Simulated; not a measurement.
**Ge_Zn (0) in a 72-atom cell of ZnO (P6_3mc)**

How does the lattice of ZnO (P6_3mc) respond to Ge_Zn at charge 0, and which states lie at the filling edge? The model is a cell of 72 host atoms with 1 Zn taken out and 1 Ge put in.

Method: plane-wave PAW DFT, r2SCAN; relaxation and single points of a defect supercell.

## (1) The starting structure

The cell holds 72 atoms: 35 Zn, 36 O and 1 Ge. Cell: a = 9.705 Å, b = 9.705 Å, c = 10.424 Å, α = 90.0°, β = 90.0°, γ = 120.0°. It derives from ZnO (space group P6_3mc). Nearest the centre at fractional (0.444, 0.556, 0.500): Ge38 at 0.00 Å, O11 at 1.97 Å, O43 at 1.97 Å, O35 at 1.97 Å, O40 at 1.98 Å, Zn9 at 3.21 Å, Zn41 at 3.21 Å, Zn13 at 3.21 Å.

Structure file:

```xyz
72
Lattice="9.7047 0.0000 0.0000 -4.8523 8.4045 0.0000 0.0000 0.0000 10.4244" Properties=species:S:1:pos:R:3 pbc="T T T"
Zn    1.6174    0.9338    2.6083
Zn    0.0000    1.8677    0.0022
O     1.6174    0.9338    4.5862
O     0.0000    1.8677    1.9801
Zn    1.6174    0.9338    7.8205
Zn    0.0000    1.8677    5.2144
O     1.6174    0.9338    9.7984
O     0.0000    1.8677    7.1923
Zn    0.0000    3.7353    2.6083
Zn   -1.6174    4.6692    0.0022
O     0.0000    3.7353    4.5862
O    -1.6174    4.6692    1.9801
Zn    0.0000    3.7353    7.8205
Zn   -1.6174    4.6692    5.2144
O     0.0000    3.7353    9.7984
O    -1.6174    4.6692    7.1923
Zn   -1.6174    6.5368    2.6083
Zn   -3.2349    7.4707    0.0022
O    -1.6174    6.5368    4.5862
O    -3.2349    7.4707    1.9801
Zn   -1.6174    6.5368    7.8205
Zn   -3.2349    7.4707    5.2144
O    -1.6174    6.5368    9.7984
O    -3.2349    7.4707    7.1923
Zn    4.8523    0.9338    2.6083
Zn    3.2349    1.8677    0.0022
O     4.8523    0.9338    4.5862
O     3.2349    1.8677    1.9801
Zn    4.8523    0.9338    7.8205
Zn    3.2349    1.8677    5.2144
O     4.8523    0.9338    9.7984
O     3.2349    1.8677    7.1923
Zn    3.2349    3.7353    2.6083
Zn    1.6174    4.6692    0.0022
O     3.2349    3.7353    4.5862
O     1.6174    4.6692    1.9801
Zn    3.2349    3.7353    7.8205
Ge    1.6174    4.6692    5.2144
O     3.2349    3.7353    9.7984
O     1.6174    4.6692    7.1923
Zn    1.6174    6.5368    2.6083
Zn    0.0000    7.4707    0.0022
O     1.6174    6.5368    4.5862
O     0.0000    7.4707    1.9801
Zn    1.6174    6.5368    7.8205
Zn    0.0000    7.4707    5.2144
O     1.6174    6.5368    9.7984
O     0.0000    7.4707    7.1923
Zn    8.0872    0.9338    2.6083
Zn    6.4698    1.8677    0.0022
O     8.0872    0.9338    4.5862
O     6.4698    1.8677    1.9801
Zn    8.0872    0.9338    7.8205
Zn    6.4698    1.8677    5.2144
O     8.0872    0.9338    9.7984
O     6.4698    1.8677    7.1923
Zn    6.4698    3.7353    2.6083
Zn    4.8523    4.6692    0.0022
O     6.4698    3.7353    4.5862
O     4.8523    4.6692    1.9801
Zn    6.4698    3.7353    7.8205
Zn    4.8523    4.6692    5.2144
O     6.4698    3.7353    9.7984
O     4.8523    4.6692    7.1923
Zn    4.8523    6.5368    2.6083
Zn    3.2349    7.4707    0.0022
O     4.8523    6.5368    4.5862
O     3.2349    7.4707    1.9801
Zn    4.8523    6.5368    7.8205
Zn    3.2349    7.4707    5.2144
O     4.8523    6.5368    9.7984
O     3.2349    7.4707    7.1923
```

Known beforehand: the electronic dielectric constant, (5.30, 5.30, 5.34), and the static one, (10.07, 10.07, 10.93), from a response run on this crystal (DFPT, PBEsol) at that run's own cell.

The cell's shortest repeat is 9.7 Å.

## (2) Relaxation, r2SCAN

Each atom starts 0.05 Å or so off its site in a random direction: a symmetric start keeps its symmetry, and would miss off-centre moves and Jahn–Teller distortions. Forces are taken at one point at (¼, ¼, ¼).

File q0.relax/input.yaml:

```yaml
crystal:
  lattice:
    - [3.23489549, 0.0, 0.0]
    - [-1.61744775, 2.80150168, 0.0]
    - [0.0, 0.0, 5.2122085]
  atoms:
    - { symbol: Zn, position: [0.66666667, 0.33333333, 0.50041752] }
    - { symbol: Zn, position: [0.33333333, 0.66666667, 0.00041752] }
    - { symbol: O, position: [0.66666667, 0.33333333, 0.87989248] }
    - { symbol: O, position: [0.33333333, 0.66666667, 0.37989248] }
  supercell: [3, 3, 2]
  defects: [{ substitution: { at: 37, symbol: Ge } }]
basis:
  ecutwfc: 500
  xc_grid: 2
hamiltonian:
  xc: r2scan
  pseudopotentials: { kind: paw, paw: { folder: soft_1 } }
kpoints:
  mp_grid: { grid: [1, 1, 1], shift: [0.25, 0.25, 0.25] }
scf:
  occupations: { method: fixed }
  max_iter: 100
output:
  forces: true
  charged_corrections: { epsilon: [5.3, 5.3, 5.34], static_epsilon: [10.07, 10.07, 10.93] }
relax:
  f_tol: 0.02
  max_steps: 80
  random_displacement: { amplitude: 0.05, seed: 725 }
checkpoint:
  write: "../q0.relax.run"
  compress: false
  write_wavefunctions: true
  write_every: 100000
```

Launch:

```bash
$ dft run input.yaml --threads 4 --pin off --max-ram 15073MiB --backend cpu --events-out ev --progress --plain --runs-dir out
```

Numbers of over 12 decimals in the logs are rounded to 6 here.

The log of the run:

```text
[... repeated set-up lines and file paths are left out, and long positions are rounded to six places ...]
Engine: dft, aarch64-unknown-linux-gnu
Pseudopotentials: kind: paw
Pseudopotential: Zn, paw, valence charge 12, recommended cutoff 500 eV (meta_gga), soft_1/Zn.paw
Pseudopotential: O, paw, valence charge 6, recommended cutoff 500 eV (meta_gga), soft_1/O.paw
Pseudopotential: Ge, paw, valence charge 14, recommended cutoff 500 eV (meta_gga), soft_1/Ge.paw
Functional definition: r2SCAN
  parameter k0 = 0.174
  parameter k1 = 0.065
  parameter a1 = 4.9479
  exchange = r2scan_x(k0 = k0, k1 = k1, a1 = a1)
  correlation = r2scan_c
Crystal: 72 atoms, lattice volume = 850.248 Å³
Basis set: ecut = 500 eV, 21561 PW (Γ), exchange–correlation on 144×144×160 points (8 copies of the dense FFT grid, shifted against one another)
Bands: 397, of which v1, the nominal top of the filled ones, is band 325 counted from 1 (324 counted from 0)
Symmetry: 1 space group operations
k-points: 1
Non-local potential: Zn, projectors of the file, l = 0: 2, l = 1: 2, l = 2: 3, l = 3: 1
Non-local potential: O, projectors of the file, l = 0: 2, l = 1: 2, l = 2: 1
Non-local potential: Ge, projectors of the file, l = 0: 2, l = 1: 2, l = 2: 3, l = 3: 1
PAW form: soft (Blöchl's): semilocal exchange-correlation on the pseudo side does not see the compensation charge
PAW frozen core: Zn, regenerated for the run's functional (the file was generated under x = pbe(κ = 0.804, μ = 0.219515), c = pbe(β = 0.066725))
PAW frozen core: O, regenerated for the run's functional (the file was generated under x = pbe(κ = 0.804, μ = 0.219515), c = pbe(β = 0.066725))
PAW frozen core: Ge, regenerated for the run's functional (the file was generated under x = pbe(κ = 0.804, μ = 0.219515), c = pbe(β = 0.066725))
PAW one-centre angular grid: Zn, 590 points (default); XC on 160 Gauss nodes
PAW one-centre angular grid: O, 302 points (default); XC on 160 Gauss nodes
PAW one-centre angular grid: Ge, 590 points (default); XC on 160 Gauss nodes
Initial density: superposition of atomic densities (chi_scale 0.1, normalization cell, long waves kept (reshape's long-wave potential 0.14 eV rms))
Initial wavefunctions: pseudopotential atomic-orbital guess
Functional: x = r2scan, c = r2scan; τ floored in thin density (d = 2e-4 eV/Å³)
SCF iter   1: F=—  HF=-141210.000981 eV  |F-HF|=—  |Δ(HF+E_count)|=         —  Δρ=1.24e-1  dr2=7.24e1  dr2_τ=1.60e0  ethr=3.10e-3  ⟨swp⟩=4.0  Hψ=1445  notcnv=0  defer=69
preconditioner: auto → Resta (q_TF=auto, 2.609 Å⁻¹)  ε∞=5.6  [insulator: Δε(μ)=0.721 eV  Ē_g=15.126 eV  n_scr=242 (ndim 8)  ℏωp=32.5 eV  f_vac=0.000  ε∞_Penn≈5.6]
SCF iter   2: F=—  HF=-141192.404649 eV  |F-HF|=—  |Δ(HF+E_count)|=    1.76e1  Δρ=3.07e-2  dr2=6.65e0  dr2_τ=3.76e-1  ethr=3.10e-3  ⟨swp⟩=3.0  Hψ=725  notcnv=0  defer=70
SCF iter   3: F=—  HF=-141191.521650 eV  |F-HF|=—  |Δ(HF+E_count)|=   8.83e-1  Δρ=2.13e-2  dr2=3.10e0  dr2_τ=7.68e-2  ethr=1.02e-3  ⟨swp⟩=2.0  Hψ=756  notcnv=0  defer=70
SCF iter   4: F=—  HF=-141191.545131 eV  |F-HF|=—  |Δ(HF+E_count)|=   2.35e-2  Δρ=8.08e-3  dr2=2.67e-1  dr2_τ=1.14e-2  ethr=4.77e-4  ⟨swp⟩=2.0  Hψ=616  notcnv=0  defer=70
SCF iter   5: F=—  HF=-141191.746056 eV  |F-HF|=—  |Δ(HF+E_count)|=   2.01e-1  Δρ=3.30e-3  dr2=9.07e-2  dr2_τ=6.62e-3  ethr=4.11e-5  ⟨swp⟩=2.0  Hψ=761  notcnv=0  defer=70
SCF iter   6: F=—  HF=-141191.722803 eV  |F-HF|=—  |Δ(HF+E_count)|=   2.33e-2  Δρ=1.38e-3  dr2=8.91e-3  dr2_τ=3.12e-4  ethr=1.40e-5  ⟨swp⟩=2.0  Hψ=658  notcnv=0  defer=70
SCF iter   7: F=—  HF=-141191.725589 eV  |F-HF|=—  |Δ(HF+E_count)|=   2.79e-3  Δρ=4.36e-4  dr2=1.06e-3  dr2_τ=1.16e-4  ethr=1.37e-6  ⟨swp⟩=2.0  Hψ=653  notcnv=0  defer=70
SCF iter   8: F=—  HF=-141191.726193 eV  |F-HF|=—  |Δ(HF+E_count)|=   6.04e-4  Δρ=2.08e-4  dr2=2.92e-4  dr2_τ=2.90e-5  ethr=1.62e-7  ⟨swp⟩=2.0  Hψ=652  notcnv=0  defer=70
SCF iter   9: F=—  HF=-141191.726235 eV  |F-HF|=—  |Δ(HF+E_count)|=   4.15e-5  Δρ=6.27e-5  dr2=2.24e-5  dr2_τ=1.05e-6  ethr=4.49e-8  ⟨swp⟩=2.0  Hψ=651  notcnv=0  defer=70
SCF iter  10: F=-141191.726230 eV  HF=-141191.726239 eV  |F-HF|=9.08e-6  |Δ(HF+E_count)|=   4.80e-6  Δρ=3.87e-5  dr2=7.89e-6  dr2_τ=4.20e-7  ethr=1.54e-9  ⟨swp⟩=4.0  Hψ=1376  notcnv=0
SCF 1 converged in 10 iterations: F = -141191.726230 eV  dr2 = 7.89e-6
  greatest PAW one-centre occupation: 0.998 electrons in one spin orbital (limit 2), on the Ge atom at site 37 (counted from 0), in its partial waves of l = 2
relax step   1: F+E_penalty+E_count = -141191.72623023 eV  Δ(F+E_penalty+E_count) = +0.000e0 eV  max|allowed force component| = 1.297e0 eV/Å  Δτ_max = 0.0000 Å  (10 SCF iters, dr2 threshold 1.00e-5 eV, accepted)
[... the SCF cycles and remarks between the steps are left out from here to the last step ...]
relax step   2: F+E_penalty+E_count = -141192.40122882 eV  Δ(F+E_penalty+E_count) = -6.750e-1 eV  max|allowed force component| = 7.992e-1 eV/Å  Δτ_max = 0.0322 Å  (6 SCF iters, dr2 threshold 1.00e-4 eV, accepted)
relax step   3: F+E_penalty+E_count = -141192.89552435 eV  Δ(F+E_penalty+E_count) = -4.943e-1 eV  max|allowed force component| = 9.476e-2 eV/Å  Δτ_max = 0.0783 Å  (7 SCF iters, dr2 threshold 3.99e-5 eV, accepted)
relax step   4: F+E_penalty+E_count = -141192.90686035 eV  Δ(F+E_penalty+E_count) = -1.134e-2 eV  max|allowed force component| = 1.951e-1 eV/Å  Δτ_max = 0.0485 Å  (8 SCF iters, dr2 threshold 5.61e-7 eV, accepted)
relax step   5: F+E_penalty+E_count = -141192.92997957 eV  Δ(F+E_penalty+E_count) = -2.312e-2 eV  max|allowed force component| = 3.714e-1 eV/Å  Δτ_max = 0.1366 Å  (8 SCF iters, dr2 threshold 2.38e-6 eV, accepted)
relax step   6: F+E_penalty+E_count = -141192.96784526 eV  Δ(F+E_penalty+E_count) = -3.787e-2 eV  max|allowed force component| = 4.288e-1 eV/Å  Δτ_max = 0.1925 Å  (6 SCF iters, dr2 threshold 1.00e-4 eV, accepted)
relax step   7: F+E_penalty+E_count = -141193.01670970 eV  Δ(F+E_penalty+E_count) = -4.886e-2 eV  max|allowed force component| = 3.899e-1 eV/Å  Δτ_max = 0.1939 Å  (6 SCF iters, dr2 threshold 1.00e-4 eV, accepted)
relax step   8: F+E_penalty+E_count = -141193.12638736 eV  Δ(F+E_penalty+E_count) = -1.097e-1 eV  max|allowed force component| = 9.347e-1 eV/Å  Δτ_max = 0.2000 Å  (7 SCF iters, dr2 threshold 1.00e-4 eV, accepted)
relax step   9: F+E_penalty+E_count = -141193.16414538 eV  Δ(F+E_penalty+E_count) = -3.776e-2 eV  max|allowed force component| = 5.245e-1 eV/Å  Δτ_max = 0.1387 Å  (6 SCF iters, dr2 threshold 1.00e-4 eV, accepted)
relax step  10: F+E_penalty+E_count = -141193.20147057 eV  Δ(F+E_penalty+E_count) = -3.733e-2 eV  max|allowed force component| = 2.901e-2 eV/Å  Δτ_max = 0.0555 Å  (5 SCF iters, dr2 threshold 8.66e-5 eV, accepted)
relax step  11: F+E_penalty+E_count = -141193.20148451 eV  Δ(F+E_penalty+E_count) = -1.394e-5 eV  max|allowed force component| = 2.881e-2 eV/Å  Δτ_max = 0.0000 Å  (5 SCF iters, accepted)
SCF iter   1: F=—  HF=-141193.199288 eV  |F-HF|=—  |Δ(HF+E_count)|=         —  Δρ=7.43e-4  dr2=2.26e-3  dr2_τ=1.45e-2  ethr=3.40e-6  ⟨swp⟩=5.0  Hψ=898  notcnv=0  defer=70
SCF iter   2: F=—  HF=-141193.201623 eV  |F-HF|=—  |Δ(HF+E_count)|=   2.34e-3  Δρ=3.90e-4  dr2=5.13e-4  dr2_τ=1.84e-5  ethr=3.48e-7  ⟨swp⟩=2.0  Hψ=756  notcnv=0  defer=70
SCF iter   3: F=—  HF=-141193.201627 eV  |F-HF|=—  |Δ(HF+E_count)|=   4.04e-6  Δρ=1.01e-4  dr2=5.70e-5  dr2_τ=7.08e-6  ethr=7.89e-8  ⟨swp⟩=2.0  Hψ=653  notcnv=0  defer=68
SCF iter   4: F=—  HF=-141193.202319 eV  |F-HF|=—  |Δ(HF+E_count)|=   6.92e-4  Δρ=3.15e-5  dr2=5.44e-6  dr2_τ=7.41e-7  ethr=8.76e-9  ⟨swp⟩=2.0  Hψ=656  notcnv=0  defer=66
SCF iter   5: F=—  HF=-141193.202320 eV  |F-HF|=—  |Δ(HF+E_count)|=   1.10e-6  Δρ=1.17e-5  dr2=1.17e-6  dr2_τ=3.95e-8  ethr=8.37e-10  ⟨swp⟩=2.0  Hψ=656  notcnv=0  defer=66
SCF iter   6: F=—  HF=-141193.202320 eV  |F-HF|=—  |Δ(HF+E_count)|=   3.11e-7  Δρ=8.07e-6  dr2=4.18e-7  dr2_τ=2.11e-8  ethr=1.80e-10  ⟨swp⟩=2.0  Hψ=656  notcnv=0  defer=66
SCF iter   7: F=-141193.202320 eV  HF=-141193.202320 eV  |F-HF|=1.46e-10  |Δ(HF+E_count)|=   1.02e-7  Δρ=1.79e-6  dr2=2.09e-8  dr2_τ=8.61e-10  ethr=1.54e-11  ⟨swp⟩=2.0  Hψ=1377  notcnv=0
SCF 12 converged in 7 iterations: F = -141193.202320 eV  dr2 = 2.09e-8
relax step  12: F+E_penalty+E_count = -141193.20232039 eV  Δ(F+E_penalty+E_count) = -8.359e-4 eV  max|allowed force component| = 1.521e-2 eV/Å  Δτ_max = 0.0077 Å  (7 SCF iters, accepted)
NSCF: frozen V_eff on 1 k-points
the band table was solved once a step of the walk had ended and its energy, with any forces and stress, was formed, with the checks that follow a solve (1535 applications of the Hamiltonian). They found nothing against the state; [...]
iter 1 solved again at ethr=3.23e-12 eV; its pass at ethr=3.10e-3 eV (dr2=2.10e-8 eV) is discarded
SCF iter   1: F=—  HF=-141193.202320 eV  |F-HF|=—  |Δ(HF+E_count)|=         —  Δρ=1.79e-6  dr2=2.09e-8  dr2_τ=8.61e-10  ethr=3.23e-12  ⟨swp⟩=3.0  Hψ=1480  notcnv=0
SCF iter   2: F=-141193.202320 eV  HF=-141193.202320 eV  |F-HF|=2.33e-10  |Δ(HF+E_count)|=   3.58e-9  Δρ=1.02e-6  dr2=8.89e-9  dr2_τ=2.29e-10  ethr=3.21e-12  ⟨swp⟩=3.0  Hψ=1049  notcnv=0
SCF 13 converged in 2 iterations: F = -141193.202320 eV  dr2 = 8.89e-9
NSCF: frozen V_eff on 1 k-points
the band table was solved once a step of the walk had ended and its energy, with any forces and stress, was formed, with the checks that follow a solve (1121 applications of the Hamiltonian). They found nothing against the state; [...]
SCF converged after 2 iterations
Free energy (F): -141193.202320 eV
Harris-Foulkes:  -141193.202320 eV  (|F-HF|=2.33e-10)
Internal energy: -141193.202320 eV  (E = F + TS)
E sigma→0 (E₀):  -141193.202320 eV
Fermi energy:    7.934139 eV
--- Per-component energies (eV) ---
  E_band       = 714.967061
  E_kinetic    = 11290.621378
  E_local      = -80135.055277  (includes V_loc(G=0)·N_el)
  E_nonlocal   = 31199.522409
  E_hartree    = 30432.234348
  E_xc         = -5043.410877
  E_vxc        = -5506.514268  (∫ρ·V_xc dr)
  E_paw        = -75110.460822  (= ΣΔE_a)
  E_vpaw       = -17322.430348  (= ΣTr[D̂ρ^β])
  E_aug_tail   = 0.011790  (compensation charges beyond the density's cutoff)
  E_vtau       = 324.343042  (kinetic-family band-sum trace: ∫τ·v_τ [+ j·A + Jᵃ·Aᵃ] dr)
  E_ewald      = -53818.038038
  E_core_change = -8.627231  (= ΣΔE_core)
  E_smearing   = -0.000000  (= −TS)
  E_closure    = 0.000000  (closes the sum)
  Σ components = -141193.202320   (vs F -141193.202320, Δ=0.00e0)
--- Forces (eV/Å), atoms counted from 1 ---
  atom   1  Zn    -0.00207528     0.00102743    -0.00195080
  atom   2  Zn     0.00205913    -0.00110333     0.00204097
  [... 6 atoms left out ...]
  atom   9  Zn    -0.00414708    -0.00169496    -0.00742717
  [... 1 atom left out ...]
  atom  11  O      0.00090922    -0.00432595     0.00831388
  [... 1 atom left out ...]
  atom  13  Zn    -0.00112686     0.00144245    -0.00503174
  [... 19 atoms left out ...]
  atom  33  Zn     0.00165711    -0.00038388    -0.00601906
  [... 1 atom left out ...]
  atom  35  O      0.01273007    -0.00756797     0.00656242
  [... 2 atoms left out ...]
  atom  38  Ge    -0.01173073     0.00368829     0.00148661
  [... 1 atom left out ...]
  atom  40  O     -0.00150614     0.00276854    -0.00133112
  atom  41  Zn    -0.00030990     0.00378748    -0.00670582
  [... 1 atom left out ...]
  atom  43  O      0.00474865     0.00621918     0.00847485
  [... 1 atom left out ...]
  atom  45  Zn    -0.00170433     0.00077005    -0.00751145
  [... 27 atoms left out ...]
  max |Σ_I F_I| component: 1.09e-2 eV/Å
--- Band table (eV) ---
  k-point 0: bands = ["-16.9258", "-16.9245", "-16.7920", "-16.7880", [... 389 left out ...] "17.6167", "17.6776", "17.7873", "17.8783"]
--- Relaxed structure (12 steps of the walk, 12 accepted, 0 SCFs on fresh bases) ---
  F+E_penalty+E_count = -141193.20232039 eV   max|allowed force component| = 1.521e-2 eV/Å
  atoms:
    - { symbol: Zn, position: [0.221677, 0.109993, 0.252034] }
    - { symbol: Zn, position: [0.108199, 0.218049, 0.002945] }
    [... 6 atoms left out ...]
    - { symbol: Zn, position: [0.225878, 0.446611, 0.235334] }
    [... 1 atom left out ...]
    - { symbol: O, position: [0.235504, 0.452231, 0.429389] }
    [... 1 atom left out ...]
    - { symbol: Zn, position: [0.216835, 0.442227, 0.760305] }
    [... 19 atoms left out ...]
    - { symbol: Zn, position: [0.554380, 0.446356, 0.235324] }
    [... 1 atom left out ...]
    - { symbol: O, position: [0.549330, 0.451635, 0.429203] }
    [... 2 atoms left out ...]
    - { symbol: Ge, position: [0.444449, 0.555980, 0.509276] }
    [... 1 atom left out ...]
    - { symbol: O, position: [0.444484, 0.555821, 0.772606] }
    - { symbol: Zn, position: [0.554051, 0.774824, 0.235533] }
    [... 1 atom left out ...]
    - { symbol: O, position: [0.548292, 0.765047, 0.429552] }
    [... 1 atom left out ...]
    - { symbol: Zn, position: [0.558146, 0.783506, 0.760223] }
    [... 27 atoms left out ...]
```

Elapsed: 6.5 min, on 4 threads of Arm Neoverse V1, shared host; peak memory 2.9 GiB.

Step by step:

```csv
step,energy less that of the first step (eV),largest force component (eV/Å)
1,0.0000,1.2971
2,-0.6750,0.7992
3,-1.1693,0.0948
4,-1.1806,0.1951
5,-1.2037,0.3714
6,-1.2416,0.4288
7,-1.2905,0.3899
8,-1.4002,0.9347
9,-1.4379,0.5245
10,-1.4752,0.0290
11,-1.4753,0.0288
12,-1.4761,0.0152
```

The atoms that moved most (Å, from the sites as typed, ahead of the random displacement, the mean shift of all atoms taken out):

```csv
atom,dx,dy,dz,length
O40,0.002,-0.003,0.851,0.851
Zn34,-0.002,0.002,-0.236,0.236
Zn9,0.028,0.013,-0.166,0.169
O15,-0.109,-0.059,0.113,0.167
Zn33,-0.018,0.011,-0.166,0.167
O47,-0.005,0.125,0.111,0.167
Zn41,0.002,-0.030,-0.164,0.167
O11,0.094,0.060,-0.121,0.164
```

The largest force component ends at 0.0152 eV/Å, within the tolerance of 0.02 eV/Å. The energy fell by 1.48 eV, counted from the randomly displaced start.

Neighbours of Ge38 at the end:

```csv
atom,distance (Å)
O11,1.944
O43,1.944
O35,1.947
O40,2.745
Zn6,3.211
Zn30,3.212
Zn70,3.213
Zn62,3.215
Zn14,3.219
Zn46,3.222
Zn37,3.239
Zn45,3.240
Zn13,3.242
```

Among the bonds that opened: O40–Ge38 1.98 to 2.75 Å.

(Continued in part 2 of 2.)

[Logs are printed without paths, hosts, clocks, repeated set-up lines and the standing remarks that a program may print on its own settings, such as how far it seeks lower states.]

[Hosts, paths, dates, database ids (printed as entryN), source tags and the programs' standing remarks are cut or masked in the printed files.]

[A defect's name tells the site on which it was built; relaxed atoms can leave that site.]

[For some hosts the program warned that the k-mesh of the response run may be too coarse for force constants and the static dielectric constant; such warnings are not shown here.]
